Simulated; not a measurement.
# The gap of SiO2 (Stishovite): a ladder of methods and an error budget, part 3 of 3

Wanted: the gap of SiO2 (Stishovite) by functionals, hybrids and G0W0, carried to the basis limit, with what remains uncertain.

Density functionals, hybrids, G0W0, plane waves, PAW. Known limits of the many-body steps: not at the basis limit; coarse k mesh.

So far. Step 12 (G0W0, 4×4×6 mesh, 368 empty bands, screening to 230 eV): Against the run with 4×4×6 mesh, 171 empty bands, screening to 138 eV, the gap moves by +0.12 eV. Step 13 (G0W0@PBE, 4×4×4 mesh, 171 empty bands, screening to 138 …): Against the run with 4×4×6 mesh, 171 empty bands, screening to 138 eV, the gap moves by −0.006 eV.

In doubt: masses and optical values from hybrid runs of this build are listed as unsure (step 14), which bears on the screening that GW takes from such a start.

## (14) G0W0@HSE06, 4×4×6 mesh, 368 empty bands, screening to 230 eV

One-shot GW remembers its start. Another functional's orbitals and levels show by how much. Bands and cutoff differ from the step before, so it is read against an earlier run that matches them.

This step: G0W0 on HSE06, plane waves, PAW.

input.yaml

```yaml
crystal:
  lattice:
    - [4.1773, 0.0, 0.0]
    - [0.0, 4.1773, 0.0]
    - [0.0, 0.0, 2.6652]
  atoms:
    - { symbol: Si, position: [0.0, 0.0, 0.0] }
    - { symbol: Si, position: [0.5, 0.5, 0.5] }
    - { symbol: O, position: [0.3059, 0.3059, 0.0] }
    - { symbol: O, position: [0.1941, 0.8059, 0.5] }
    - { symbol: O, position: [0.6941, 0.6941, 0.0] }
    - { symbol: O, position: [0.8059, 0.1941, 0.5] }
kpoints:
  mp_grid: { grid: [4, 4, 6] }
hamiltonian:
  xc: hse06
scf:
  occupations: { method: fixed }
gw:
  n_empty_bands: 368
  ecut_chi: 230.0
  qp_bands: [v2, c2]
  qp_kpoints: band_edges
  screening: { model: contour_deformation }
```

Run with:

```sh
$ dft run input.yaml --threads 3 --pin off --max-ram 92160MiB --backend cuda --events-out ev --progress --plain --runs-dir out --devices 1 --max-vram 13GiB
```

Numbers of over 12 decimals in the logs are rounded to 6 here.

The program printed:

```text
GPUs: using 1 of 1 available (devices: 1).
[...]
GPU FFT provider: cuFFT
GPU libraries: cuBLAS 13.8.2, cuFFT 12.4.0, cuSOLVER 12.3.4
Crystal: 6 atoms, lattice volume = 46.507 Å³
Basis set: ecut = 420 eV, 913 PW (Γ)
Bands: 22, of which v1, the nominal top of the filled ones, is band 16 counted from 1 (15 counted from 0)
Symmetry: 16 space group operations
[...]
k-points: 24 of 96
[...]
1    17     18.1917   -13.7561    -4.4541   -19.3460  0.8595    19.3318    19.3275  root
     1    18     19.9181    -8.8359    -4.6131   -14.4131  0.8694    20.8854    20.8821  root
[...]
23    15      7.5585   -27.4504     4.1874   -22.4992  0.8297     6.7919     6.7947  root
    23    16      7.5585   -27.4504     4.1874   -22.4992  0.8297     6.7919     6.7947  root
    23    17     18.5911   -11.4006    -4.4893   -16.9703  0.8675    19.6753    19.6715  root
    23    18     18.5911   -11.4006    -4.4893   -16.9703  0.8675    19.6753    19.6715  root
[key lines of the parts left out:]
Free energy (F): -3547.836089 eV
Fermi energy:    9.231274 eV
```

The job ended after 41 s (1 × NVIDIA H100 80GB HBM3 (shared by 6 runs) with 3 threads of AMD EPYC 7R13 (Zen 3), shared host; peak memory 2 GiB; 42 s of CPU time).

Numbers from this step:

| Property | Result |
| --- | --- |
| bands summed | 384 |
| RPA ε∞ on this mesh (eigenvalues) | 2.834, 2.834, 2.973 |
| plane waves in the screening matrix | 351 |
| G0W0 gap on the mesh | 9.440 eV |
| k of the valence top | 0, 0, 0 |
| k of the conduction bottom | 0, 0, 0 |
| starting gap on the mesh | 7.749 eV |
| least direct G0W0 gap on the computed points | 9.440 eV |

Against the run with 4×4×6 mesh, 368 empty bands, screening to 230 eV on PBE, the gap moves by +0.83 eV, while the start moved by +2.11 eV.

## (15) G0W0@PBE, 4×4×6 mesh, 368 empty bands, screening to 230 eV, plasmon pole

A plasmon pole stands in for the full frequency dependence of the screening; this run shows what that costs in accuracy.

This step: G0W0 on PBE, plane waves, PAW.

input.yaml: that of step 14 with these lines changed.

```diff
@@ -15,3 +15,3 @@
 hamiltonian:
-  xc: hse06
+  xc: pbe
 scf:
@@ -23,2 +23,2 @@
   qp_kpoints: band_edges
-  screening: { model: contour_deformation }
+  screening: { model: godby_needs }
```

The program printed:

```text
GPUs: using 1 of 1 available (devices: 1).
[...]
GPU FFT provider: cuFFT
GPU libraries: cuBLAS 13.8.2, cuFFT 12.4.0, cuSOLVER 12.3.4
Crystal: 6 atoms, lattice volume = 46.507 Å³
Basis set: ecut = 420 eV, 913 PW (Γ)
Bands: 22, of which v1, the nominal top of the filled ones, is band 16 counted from 1 (15 counted from 0)
Symmetry: 16 space group operations
[...]
k-points: 24 of 96
[...]
1    18     19.1473    -9.3134    -4.8693   -15.6869  0.8534    20.6594    20.6515  root
[...]
23    15      9.0545   -27.4394     4.7964   -21.0266  0.8130     7.4250     7.4380  root
    23    16      9.0545   -27.4394     4.7964   -21.0266  0.8130     7.4250     7.4380  root
    23    17     17.8307   -11.7729    -4.6937   -18.0596  0.8510    19.4318    19.4237  root
    23    18     17.8307   -11.7729    -4.6937   -18.0596  0.8510    19.4318    19.4237  root
[key lines of the parts left out:]
SCF converged after 6 iterations
Free energy (F): -3546.960825 eV
Fermi energy:    10.614220 eV
```

Elapsed: 21 s, on 1 × NVIDIA H100 80GB HBM3 (shared by 6 runs) with 3 threads; peak memory 2 GiB; 18 s of CPU time.

This step gave:

```
bands summed                                 : 384
plasmon-pole fit frequency                   : 30.80 eV
RPA ε∞ on this mesh (eigenvalues)            : 3.218, 3.218, 3.383
plane waves in the screening matrix          : 351
G0W0 gap on the mesh                         : 8.560 eV
k of the valence top                         : 0, 0, 0
k of the conduction bottom                   : 0, 0, 0
starting gap on the mesh                     : 5.638 eV
least direct G0W0 gap on the computed points : 8.560 eV
```

Against the run with 4×4×6 mesh, 368 empty bands, screening to 230 eV, the gap moves by −0.05 eV.

## (16) G0W0@PBE, 4×4×6 mesh, 546 empty bands, screening to 299 eV, hard PAW files

Other atomic data (hard PAW) test the pseudisation: the cutoff goes from 420 to 930 eV, with the same valence electrons. Bands and screening cutoff change too, so the step is no clean test of the files.

input.yaml: that of step 15 with these lines changed.

```diff
@@ -16,2 +16,3 @@
   xc: pbe
+  pseudopotentials: { kind: paw, source: dft }
 scf:
@@ -19,6 +20,6 @@
 gw:
-  n_empty_bands: 368
-  ecut_chi: 230.0
+  n_empty_bands: 546
+  ecut_chi: 299.0
   qp_bands: [v2, c2]
   qp_kpoints: band_edges
-  screening: { model: godby_needs }
+  screening: { model: contour_deformation }
```

The program printed:

```text
GPUs: using 1 of 1 available (devices: 1).
[...]
GPU FFT provider: cuFFT
GPU libraries: cuBLAS 13.8.2, cuFFT 12.4.0, cuSOLVER 12.3.4
Crystal: 6 atoms, lattice volume = 46.507 Å³
Basis set: ecut = 930 eV, 3025 PW (Γ)
Bands: 22, of which v1, the nominal top of the filled ones, is band 16 counted from 1 (15 counted from 0)
Symmetry: 16 space group operations
[...]
k-points: 24 of 96
[...]
1    18     19.1258    -9.1954    -5.0607   -15.6549  0.8480    20.5340    20.5246  root
[...]
23    15      9.0381   -27.4371     4.5030   -21.0230  0.8042     7.1022     7.1272  root
    23    16      9.0381   -27.4371     4.5030   -21.0230  0.8042     7.1022     7.1272  root
    23    17     17.7897   -11.7871    -4.8701   -18.0815  0.8468    19.2227    19.2139  root
    23    18     17.7897   -11.7871    -4.8701   -18.0815  0.8468    19.2227    19.2139  root
[key lines of the parts left out:]
SCF converged after 7 iterations
Free energy (F): -3546.791866 eV
Fermi energy:    10.596369 eV
```

Run time: 31 s. Hardware: 1 × NVIDIA H100 80GB HBM3 (shared by 6 runs) with 3 threads; peak memory 2.9 GiB.

This step gave:

- bands summed: 562
- RPA ε∞ on this mesh (eigenvalues): 3.212, 3.212, 3.376
- plane waves in the screening matrix: 523
- G0W0 gap on the mesh: 8.723 eV
- k of the valence top: 0, 0, 0
- k of the conduction bottom: 0, 0, 0
- starting gap on the mesh: 5.627 eV
- least direct G0W0 gap on the computed points: 8.723 eV

Against the run with 4×4×6 mesh, 368 empty bands, screening to 230 eV, the gap moves by +0.11 eV.

## (17) G0W0@LDA, 4×4×6 mesh, 368 empty bands, screening to 230 eV

This step: G0W0 on LDA, plane waves, PAW.

input.yaml: that of step 16 with these lines changed.

```diff
@@ -15,4 +15,3 @@
 hamiltonian:
-  xc: pbe
-  pseudopotentials: { kind: paw, source: dft }
+  xc: lda
 scf:
@@ -20,4 +19,4 @@
 gw:
-  n_empty_bands: 546
-  ecut_chi: 299.0
+  n_empty_bands: 368
+  ecut_chi: 230.0
   qp_bands: [v2, c2]
```

The program printed:

```text
GPUs: using 1 of 1 available (devices: 1).
[...]
GPU FFT provider: cuFFT
GPU libraries: cuBLAS 13.8.2, cuFFT 12.4.0, cuSOLVER 12.3.4
Crystal: 6 atoms, lattice volume = 46.507 Å³
Basis set: ecut = 420 eV, 913 PW (Γ)
Bands: 22, of which v1, the nominal top of the filled ones, is band 16 counted from 1 (15 counted from 0)
Symmetry: 16 space group operations
[...]
k-points: 24 of 96
[...]
1    18     18.5937    -9.3377    -5.0437   -16.1831  0.8472    20.4114    20.3953  root
[...]
23    15      8.7355   -27.3361     4.6543   -21.1260  0.8037     7.1635     7.1797  root
    23    16      8.7355   -27.3361     4.6543   -21.1260  0.8037     7.1635     7.1797  root
    23    17     17.3631   -11.8353    -4.8588   -18.4955  0.8455    19.1791    19.1645  root
    23    18     17.3631   -11.8353    -4.8588   -18.4955  0.8455    19.1791    19.1645  root
[key lines of the parts left out:]
SCF converged after 6 iterations
Free energy (F): -3445.417450 eV
Fermi energy:    10.309819 eV
```

The job ended after 17 s (1 × NVIDIA H100 80GB HBM3 (shared by 6 runs) with 3 threads; peak memory 1.7 GiB; 18 s of CPU time).

This step gave:

```yaml
bands_summed: 384
rpa_eps_infinity_on_this_mesh_eigenvalues: 3.281, 3.281, 3.446
plane_waves_in_the_screening_matrix: 351
g0w0_gap_on_the_mesh: 8.598 eV
k_of_the_valence_top: 0, 0, 0
k_of_the_conduction_bottom: 0, 0, 0
starting_gap_on_the_mesh: 5.615 eV
least_direct_g0w0_gap_on_the_computed_points: 8.598 eV
```

Against the run with 4×4×6 mesh, 368 empty bands, screening to 230 eV on HSE06, the gap moves by −0.84 eV, while the start moved by −2.13 eV.

## (18) The ladder

Times are wall times on 1 × NVIDIA H100 80GB HBM3 (shared by 6 runs) with 3 threads of AMD EPYC 7R13 (Zen 3), shared host, good to a factor of about two. G0W0 rows are gaps on the mesh, lowered by the amount that the mesh misses the start's edges, a rough step that assumes the same correction there.

| level | gap (eV) | least direct gap (eV) | time |
| --- | --- | --- | --- |
| PBE | 5.64 | 5.64 | 9.5 s |
| LDA | 5.62 | 5.62 | 4.8 s |
| PBEsol | 5.59 | 5.59 | 12 s |
| r2SCAN | 6.60 | 6.60 | 8.9 s |
| HSE06 | 7.75 | 7.75 | 12 s |
| PBE0 | 8.52 | 8.52 | 16 s |
| DDH-PBE0 | 9.01 | 9.01 | 30 s |
| G0W0@PBE (60 empty bands) | 8.30 | - | 12 s |
| G0W0@PBE (171 empty bands) | 8.49 | - | 12 s |
| G0W0@PBE (368 empty bands) | 8.61 | - | 19 s |
| G0W0@PBE (171 empty bands, 4×4×4) | 8.48 | - | 8.9 s |
| G0W0@HSE06 (368 empty bands) | 9.44 | - | 41 s |
| G0W0@PBE (368 empty bands, plasmon pole) | 8.56 | - | 21 s |
| G0W0@PBE (546 empty bands, hard PAW) | 8.72 | - | 31 s |
| G0W0@LDA (368 empty bands) | 8.60 | - | 17 s |

## (19) Adding up the best estimate

```
                                                                   term      eV  running total (eV)
                                             G0W0 on the mesh, top rung   8.612               8.612
to the limit, by a line in one over the bands through the two top rungs  +0.115               8.727
```

Changes that are not added in, each against a run with equal bands and cutoff:

```
                                                 change      eV
the coarser 4×4×4 mesh (change of the correction alone)  −0.005
                                            start HSE06   +0.83
                plasmon pole in place of full frequency   −0.05
                                              start LDA   −0.01
```

## (20) Outcome

```
PBE gap                     : 5.64 eV, direct
HSE06                       : 7.75 eV
PBE0                        : 8.52 eV
DDH-PBE0                    : 9.01 eV
G0W0, top rung on the mesh  : 8.61 eV
best estimate, G0W0@PBE     : 8.73 eV
GW settings of the top rung : 4×4×6 mesh, 368 empty bands, screening to 230 eV
known limits                : one-shot GW, static lattice; coarse k mesh
```

**Reading.** The best estimate for G0W0@PBE is 8.73 eV, direct on the mesh, against 5.64 eV at the start. The pair of rungs below gives a limit −0.11 eV away. On hard PAW files with 562 bands the gap on the mesh is 8.72 eV, against a limit of 8.73 eV on default PAW files; that run is itself short of its own limit, so the pair doesn't isolate the files. Of the changes left open the largest, +0.83 eV, comes from starting at HSE06. Among the functionals PBE0 comes nearest: −0.21 eV from the estimate. That ranking leans on the start chosen for G0W0. The RPA ε∞ on the GW mesh averages 3.3 against 3.4 from perturbation theory, which takes a denser mesh of its own and holds the xc response as well. All runs took 4.6 min, 59 % of it in G0W0. The 4×4×6 mesh is coarse for this cell (its supercell is 16 Å along the shortest edge). The RPA ε∞ on it, from the PBE start, is 3.22 and 3.38; such meshes misread the long-range screening, most where the gap is narrow.

[Paths, hosts, dates, memory and timing lines, banners, echoed tables and standing remarks are left out of the program output.]

[Logs are printed without paths, hosts, clocks, repeated set-up lines and the standing remarks that a program may print on its own settings, such as how far it seeks lower states.]

[Runs of the session that timed out or met a known fault of the program may be left out.]

[Cells called generated may have been cut or substituted from an entry of the Crystallography Open Database or the Materials Project.]

[Hosts, paths, dates, database ids (printed as entryN), source tags and the programs' standing remarks are cut or masked in the printed files.]
